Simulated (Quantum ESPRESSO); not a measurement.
# LiCl (Fm-3m): a volume series of phonon spectra, part 2 of 8

Wanted: mode Grüneisen parameters of LiCl and a free-energy fit over volumes.

What experiment has found for this phase:
- volume expansion coefficient 131.4 1e-6/K and heat capacity C_P per formula unit 48.1 J/mol/K near room temperature (given in “High-Throughput Prediction of Finite-Temperature Properties using the Quasi-Harmonic Approximation”, 2016, arXiv:1603.06924)
- volume expansion coefficient 131.1 1e-6/K near room temperature (given in “Descriptors for thermal expansion in solids”, 2017, arXiv:1701.03966)

Quantum ESPRESSO 7.5; DFT LDA, scalar-relativistic, plane waves, GBRV ultrasoft pseudopotentials.

So far. Step 2 (Probe on a coarse mesh): The start is under -3.3 GPa at this level and looks like an insulator or semiconductor on this mesh.

The database entry behind the starting cell differs from later determinations by our own check (0.1 to 0.3 % short, probably kX units), so it need not match the best structure at ambient conditions.

### Step 3. Relaxation

The vibrations must be taken about the equilibrium of this functional, not about the starting cell, so the structure is relaxed.

The input, relax.in:

```
&CONTROL
  calculation   = 'vc-relax'
  prefix        = 'x'
  outdir        = './tmp'
  pseudo_dir    = './pseudo'
  tprnfor       = .true.
  tstress       = .true.
  forc_conv_thr = 2.0d-05
  etot_conv_thr = 1.0d-07
  nstep         = 40
/
&SYSTEM
  ibrav       = 0
  nat         = 2
  ntyp        = 2
  ecutwfc     = 45.0
  ecutrho     = 270.0
  occupations = 'fixed'
  nbnd        = 7
/
&ELECTRONS
  conv_thr         = 1.0d-11
  mixing_beta      = 0.7
  electron_maxstep = 100
/
&IONS
/
&CELL
  press_conv_thr = 0.1
/
ATOMIC_SPECIES
 Li      6.9400  Li.upf
 Cl     35.4500  Cl.upf
CELL_PARAMETERS angstrom
     0.000000000    2.564770000    2.564770000
     2.564770000    0.000000000    2.564770000
     2.564770000    2.564770000    0.000000000
ATOMIC_POSITIONS crystal
 Li     0.000000000   0.000000000   0.000000000
 Cl     0.500000000   0.500000000   0.500000000
K_POINTS automatic
 8 8 8 0 0 0
```

Started as:

```console
$ OMP_NUM_THREADS=1 mpirun -n 8 pw.x -nk 8 -in relax.in > relax.out
```

The log of the run:

```text
[banner, memory and clock lines left out]
Program PWSCF v.7.5

     Message from routine setup:
     using ibrav=0 with symmetry is DISCOURAGED, use correct ibrav instead

     G-vector sticks info

     bravais-lattice index     =            0
     lattice parameter (alat)  =       6.8543  a.u.
     unit-cell volume          =     227.7046 (a.u.)^3
     number of atoms/cell      =            2
     number of atomic types    =            2
     number of electrons       =        10.00
     number of Kohn-Sham states=            7
     kinetic-energy cutoff     =      45.0000  Ry
     charge density cutoff     =     270.0000  Ry
     scf convergence threshold =      1.0E-11
     mixing beta               =       0.7000
     number of iterations used =            8  plain     mixing
     energy convergence thresh.=      1.0E-07
     force convergence thresh. =      2.0E-05
     press convergence thresh. =      1.0E-01
     Exchange-correlation=  SLA  PZ   NOGX NOGC
                           (   1   1   0   0   0   0   0)
     nstep                     =           40

     celldm(1)=   6.854287  celldm(2)=   0.000000  celldm(3)=   0.000000
     celldm(4)=   0.000000  celldm(5)=   0.000000  celldm(6)=   0.000000

     crystal axes: (cart. coord. in units of alat)
               a(1) = (   0.000000   0.707107   0.707107 )
               a(2) = (   0.707107   0.000000   0.707107 )
               a(3) = (   0.707107   0.707107   0.000000 )

     reciprocal axes: (cart. coord. in units 2 pi/alat)
               b(1) = ( -0.707107  0.707107  0.707107 )
               b(2) = (  0.707107 -0.707107  0.707107 )
               b(3) = (  0.707107  0.707107 -0.707107 )

     PseudoPot. # 1 for Li read from file:
     ./pseudo/Li.upf
     Pseudo is Ultrasoft, Zval =  3.0
     Using radial grid of  751 points,  5 beta functions with:
                l(1) =   0
                l(2) =   0
                l(3) =   0
                l(4) =   1
                l(5) =   1
     Q(r) pseudized with 10 coefficients,  rinner =    1.150   1.150   1.150

     PseudoPot. # 2 for Cl read from file:
     ./pseudo/Cl.upf
     Pseudo is Ultrasoft + core correction, Zval =  7.0
     Using radial grid of  909 points,  6 beta functions with:
                l(1) =   0
                l(2) =   0
                l(3) =   1
                l(4) =   1
                l(5) =   2
                l(6) =   2
     Q(r) pseudized with  8 coefficients,  rinner =    1.300   1.300   1.300
                                                       1.300   1.300

     atomic species   valence    mass     pseudopotential
     Li                3.00     6.94000     Li( 1.00)
     Cl                7.00    35.45000     Cl( 1.00)

     48 Sym. Ops., with inversion, found

   Cartesian axes

     site n.     atom                  positions (alat units)
         1        Li     tau(   1) = (   0.0000000   0.0000000   0.0000000  )
         2        Cl     tau(   2) = (   0.7071068   0.7071068   0.7071068  )

     number of k points=    29
                       cart. coord. in units 2pi/alat
        k(    1) = (   0.0000000   0.0000000   0.0000000), wk =   0.0039062
        k(    2) = (   0.0883883   0.0883883  -0.0883883), wk =   0.0312500
        k(    3) = (   0.1767767   0.1767767  -0.1767767), wk =   0.0312500
        k(    4) = (   0.2651650   0.2651650  -0.2651650), wk =   0.0312500
        k(    5) = (  -0.3535534  -0.3535534   0.3535534), wk =   0.0156250
        k(    6) = (   0.1767767   0.0000000   0.0000000), wk =   0.0234375
        k(    7) = (   0.2651650   0.0883883  -0.0883883), wk =   0.0937500
        k(    8) = (   0.3535534   0.1767767  -0.1767767), wk =   0.0937500
        k(    9) = (  -0.2651650  -0.4419417   0.4419417), wk =   0.0937500
        k(   10) = (  -0.1767767  -0.3535534   0.3535534), wk =   0.0937500
        k(   11) = (  -0.0883883  -0.2651650   0.2651650), wk =   0.0937500
        k(   12) = (   0.0000000  -0.1767767   0.1767767), wk =   0.0468750
        k(   13) = (   0.3535534   0.0000000   0.0000000), wk =   0.0234375
        k(   14) = (   0.4419417   0.0883883  -0.0883883), wk =   0.0937500
        k(   15) = (  -0.1767767  -0.5303301   0.5303301), wk =   0.0937500
        k(   16) = (  -0.0883883  -0.4419417   0.4419417), wk =   0.0937500
[...]
Dense  grid:    16889 G-vectors     FFT dimensions: (  36,  36,  36)

     Smooth grid:     9377 G-vectors     FFT dimensions: (  30,  30,  30)

     Initial potential from superposition of free atoms

     starting charge       9.5492, renormalised to      10.0000

     negative rho (up, down):  1.536E-02 0.000E+00
     Starting wfcs are    9 randomized atomic wfcs

     per-process dynamical memory:    21.1 Mb

     Self-consistent Calculation

     iteration #  1     ecut=    45.00 Ry     beta= 0.70
     Davidson diagonalization with overlap
     ethr =  1.00E-02,  avg # of iterations =  3.9

     Threshold (ethr) on eigenvalues was too large:
     Diagonalizing with lowered threshold

     Davidson diagonalization with overlap
     ethr =  1.82E-04,  avg # of iterations =  3.9

     negative rho (up, down):  1.431E-02 0.000E+00

     total energy              =     -47.85568124 Ry
     estimated scf accuracy    <       0.02043584 Ry

     iteration #  2     ecut=    45.00 Ry     beta= 0.70
     Davidson diagonalization with overlap
     ethr =  2.04E-04,  avg # of iterations =  1.8

     negative rho (up, down):  1.422E-02 0.000E+00

     total energy              =     -47.85712461 Ry
     estimated scf accuracy    <       0.00105198 Ry

     iteration #  3     ecut=    45.00 Ry     beta= 0.70
     Davidson diagonalization with overlap
     ethr =  1.05E-05,  avg # of iterations =  6.0

     negative rho (up, down):  1.419E-02 0.000E+00

     total energy              =     -47.85746083 Ry
     estimated scf accuracy    <       0.00004954 Ry

     iteration #  4     ecut=    45.00 Ry     beta= 0.70
     Davidson diagonalization with overlap
     ethr =  4.95E-07,  avg # of iterations =  4.9

     negative rho (up, down):  1.417E-02 0.000E+00

     total energy              =     -47.85748411 Ry
     estimated scf accuracy    <       0.00000174 Ry

     iteration #  5     ecut=    45.00 Ry     beta= 0.70
     Davidson diagonalization with overlap
     ethr =  1.74E-08,  avg # of iterations =  5.7

     negative rho (up, down):  1.416E-02 0.000E+00

     total energy              =     -47.85748666 Ry
     estimated scf accuracy    <       0.00000013 Ry

     iteration #  6     ecut=    45.00 Ry     beta= 0.70
     Davidson diagonalization with overlap
[...]
1.300   1.300

     atomic species   valence    mass     pseudopotential
     Li                3.00     6.94000     Li( 1.00)
     Cl                7.00    35.45000     Cl( 1.00)

     48 Sym. Ops., with inversion, found

   Cartesian axes

     site n.     atom                  positions (alat units)
         1        Li     tau(   1) = (   0.0000000  -0.0000000  -0.0000000  )
         2        Cl     tau(   2) = (   0.6842512   0.6842512   0.6842512  )

     number of k points=    29
                       cart. coord. in units 2pi/alat
[...]
k(   22) = (   0.3653629   0.1826814   0.0000000), wk =   0.0937500
        k(   23) = (  -0.2740222  -0.4567036   0.6393850), wk =   0.1875000
        k(   24) = (  -0.1826814  -0.3653629   0.5480443), wk =   0.0937500
        k(   25) = (  -0.1826814  -0.5480443   0.7307258), wk =   0.0937500
        k(   26) = (  -0.0913407  -0.4567036   0.6393850), wk =   0.1875000
        k(   27) = (   0.0000000  -0.3653629   0.5480443), wk =   0.0937500
        k(   28) = (  -0.7307258   0.1826814   0.0000000), wk =   0.0468750
        k(   29) = (  -0.7307258   0.3653629   0.0000000), wk =   0.0234375

     Dense  grid:    15473 G-vectors     FFT dimensions: (  36,  36,  36)

     Smooth grid:     8393 G-vectors     FFT dimensions: (  30,  30,  30)

     Initial potential from superposition of free atoms

     starting charge       9.5492, renormalised to      10.0000

[...]
Starting wfcs are    9 randomized atomic wfcs

     per-process dynamical memory:    29.9 Mb

     Self-consistent Calculation

[...]
c_bands:  1 eigenvalues not converged
     c_bands:  1 eigenvalues not converged
     c_bands:  1 eigenvalues not converged
[...]
total energy              =     -47.85971194 Ry
[...]
iteration #  3     ecut=    45.00 Ry     beta= 0.70
     Davidson diagonalization with overlap
     ethr =  8.95E-06,  avg # of iterations =  3.3

[...]
total energy              =     -47.86001350 Ry
     estimated scf accuracy    <       0.00002800 Ry

     iteration #  4     ecut=    45.00 Ry     beta= 0.70
     Davidson diagonalization with overlap
     ethr =  2.80E-07,  avg # of iterations =  3.4

[...]
total energy              =     -47.86002309 Ry
     estimated scf accuracy    <       0.00000149 Ry

     iteration #  5     ecut=    45.00 Ry     beta= 0.70
     Davidson diagonalization with overlap
     ethr =  1.49E-08,  avg # of iterations =  4.4

     negative rho (up, down):  1.416E-02 0.000E+00

     total energy              =     -47.86002394 Ry
     estimated scf accuracy    <       0.00000005 Ry

     iteration #  6     ecut=    45.00 Ry     beta= 0.70
     Davidson diagonalization with overlap
     ethr =  5.24E-10,  avg # of iterations =  4.8

     negative rho (up, down):  1.416E-02 0.000E+00

     total energy              =     -47.86002400 Ry
     estimated scf accuracy    <          5.0E-09 Ry

     iteration #  7     ecut=    45.00 Ry     beta= 0.70
     Davidson diagonalization with overlap
     ethr =  5.02E-11,  avg # of iterations =  3.7

     negative rho (up, down):  1.416E-02 0.000E+00

     total energy              =     -47.86002400 Ry
     estimated scf accuracy    <          2.7E-10 Ry

     iteration #  8     ecut=    45.00 Ry     beta= 0.70
     Davidson diagonalization with overlap
     ethr =  2.74E-12,  avg # of iterations =  4.2

     negative rho (up, down):  1.416E-02 0.000E+00

     total energy              =     -47.86002400 Ry
     estimated scf accuracy    <          7.4E-13 Ry

     iteration #  9     ecut=    45.00 Ry     beta= 0.70
     Davidson diagonalization with overlap
     ethr =  1.00E-13,  avg # of iterations =  4.6

     negative rho (up, down):  1.416E-02 0.000E+00

     total energy              =     -47.86002400 Ry
     estimated scf accuracy    <          3.4E-12 Ry

     iteration # 10     ecut=    45.00 Ry     beta= 0.70
     Davidson diagonalization with overlap
     ethr =  1.00E-13,  avg # of iterations =  1.3

     negative rho (up, down):  1.416E-02 0.000E+00

     End of self-consistent calculation

          k = 0.0000 0.0000 0.0000 (  1067 PWs)   bands (ev):

[...]
k = 0.1827 0.1827-0.1827 (  1053 PWs)   bands (ev):

[...]
k = 0.2740 0.2740-0.2740 (  1050 PWs)   bands (ev):

[...]
k = 0.1827 0.0000-0.0000 (  1038 PWs)   bands (ev):

[...]
k = 0.2740 0.0913-0.0913 (  1046 PWs)   bands (ev):

[...]
k = 0.3654 0.1827-0.1827 (  1047 PWs)   bands (ev):

[...]
k = 0.0000-0.1827 0.1827 (  1049 PWs)   bands (ev):

[...]
k = 0.3654 0.0000-0.0000 (  1062 PWs)   bands (ev):

[...]
k = 0.4567 0.0913-0.0913 (  1048 PWs)   bands (ev):

[...]
k =-0.1827-0.5480 0.5480 (  1053 PWs)   bands (ev):

[...]
k =-0.0913-0.4567 0.4567 (  1058 PWs)   bands (ev):

[...]
k = 0.0000-0.3654 0.3654 (  1049 PWs)   bands (ev):

[...]
k = 0.5480 0.0000-0.0000 (  1042 PWs)   bands (ev):

[...]
k =-0.0913-0.6394 0.6394 (  1048 PWs)   bands (ev):

[...]
k = 0.0000-0.5480 0.5480 (  1063 PWs)   bands (ev):

[...]
k =-0.7307-0.0000 0.0000 (  1034 PWs)   bands (ev):

[...]
k = 0.3654 0.1827 0.0000 (  1046 PWs)   bands (ev):

   -39.9305 -10.8206   0.2611   1.2939   1.9515  10.9760  11.8087

          k =-0.2740-0.4567 0.6394 (  1049 PWs)   bands (ev):

   -39.9289 -10.5841  -0.3790   0.8764   1.7631  10.6631  11.5300

          k =-0.1827-0.3654 0.5480 (  1058 PWs)   bands (ev):

   -39.9283 -10.4790  -0.6658   0.7635   1.6573  10.4295  11.4954

          k =-0.1827-0.5480 0.7307 (  1051 PWs)   bands (ev):

   -39.9284 -10.4699  -0.5264   0.7950   1.3172  10.8915  11.2142

          k =-0.0913-0.4567 0.6394 (  1056 PWs)   bands (ev):

   -39.9277 -10.3608  -0.5359   0.2446   1.2740  10.8526  12.2347

          k = 0.0000-0.3654 0.5480 (  1054 PWs)   bands (ev):

   -39.9280 -10.4112  -0.2417   0.0028   1.4795  10.9471  12.2157

          k =-0.7307 0.1827 0.0000 (  1058 PWs)   bands (ev):

   -39.9275 -10.3054  -0.8760   0.6053   1.0588  10.6540  10.9584

          k =-0.7307 0.3654 0.0000 (  1048 PWs)   bands (ev):

   -39.9275 -10.3125  -0.2160  -0.2160   1.0949  11.9963  12.3669

     highest occupied, lowest unoccupied level (ev):     2.3610    8.8492

!    total energy              =     -47.86002400 Ry
     estimated scf accuracy    <          1.6E-14 Ry

     The total energy is the sum of the following terms:
     one-electron contribution =      -8.96088881 Ry
     hartree contribution      =       7.05477735 Ry
     xc contribution           =     -12.72500350 Ry
     ewald contribution        =     -33.22890904 Ry

     convergence has been achieved in  10 iterations

     negative rho (up, down):  1.416E-02 0.000E+00

     Forces acting on atoms (cartesian axes, Ry/au):

     atom    1 type  1   force =    -0.00000000   -0.00000000    0.00000000
     atom    2 type  2   force =     0.00000000    0.00000000   -0.00000000

     Total force =     0.000000     Total SCF correction =     0.000000

     Computing stress (Cartesian axis) and pressure

     negative rho (up, down):  1.416E-02 0.000E+00
          total   stress  (Ry/bohr**3)                   (kbar)     P=        0.04
   0.00000027   0.00000000   0.00000000            0.04        0.00        0.00
   0.00000000   0.00000027   0.00000000            0.00        0.04        0.00
   0.00000000   0.00000000   0.00000027            0.00        0.00        0.04

     XML data file, charge density, pseudopotentials, collected wavefunctions
```

Run time: 8.6 s. Hardware: 8 MPI ranks of Intel Xeon at 2.70GHz, shared host.

The steps of the relaxation:

| step | energy less that of the first step (eV) | largest force (eV/Å) | volume (Å³) |
| --- | --- | --- | --- |
| 1 | 0.0000 | 0.0000 | 33.74 |
| 2 | -0.0105 | 0.0000 | 33.19 |
| 3 | -0.0230 | 0.0000 | 32.36 |
| 4 | -0.0336 | 0.0000 | 31.15 |
| 5 | -0.0349 | 0.0000 | 30.51 |
| 6 | -0.0349 | 0.0000 | 30.58 |
| 7 | -0.0349 | 0.0000 | 30.58 |
| 8 | -0.0345 | 0.0000 | 30.58 |

| conventional cell, symmetrised | before | after | change |
| --- | --- | --- | --- |
| a (Å) | 5.130 | 4.964 | -3.2 % |
| b (Å) | 5.130 | 4.964 | -3.2 % |
| c (Å) | 5.130 | 4.964 | -3.2 % |
| volume (Å³/atom) | 16.87 | 15.29 | -9.4 % |

The relaxed structure:

```
Li Cl
1.0
     0.00000    2.48187    2.48187
     2.48187    0.00000    2.48187
     2.48187    2.48187    0.00000
Li Cl
1 1
Direct
  0.00000 0.00000 0.00000
  0.50000 0.50000 0.50000
```

Numbers from this step:

| Item | Value |
| --- | --- |
| volume per atom | 15.29 Å³ |
| pressure | 0.004 GPa |
| gap on the k-mesh | 6.488 eV |

After the last step pw.x solved the final cell once more on a basis chosen for it, which moves the energy without moving the atoms.

(Continued in part 3 of 8.)

[Logs are printed without paths, hosts, clocks, repeated set-up lines and the standing remarks that a program may print on its own settings, such as how far it seeks lower states.]

[Hosts, paths, dates, database ids (printed as entryN), source tags and the programs' standing remarks are cut or masked in the printed files.]

[A step with changed settings may run another functional than the one named; its input shows which.]

[Of the runs on displaced cells, only some may be shown.]
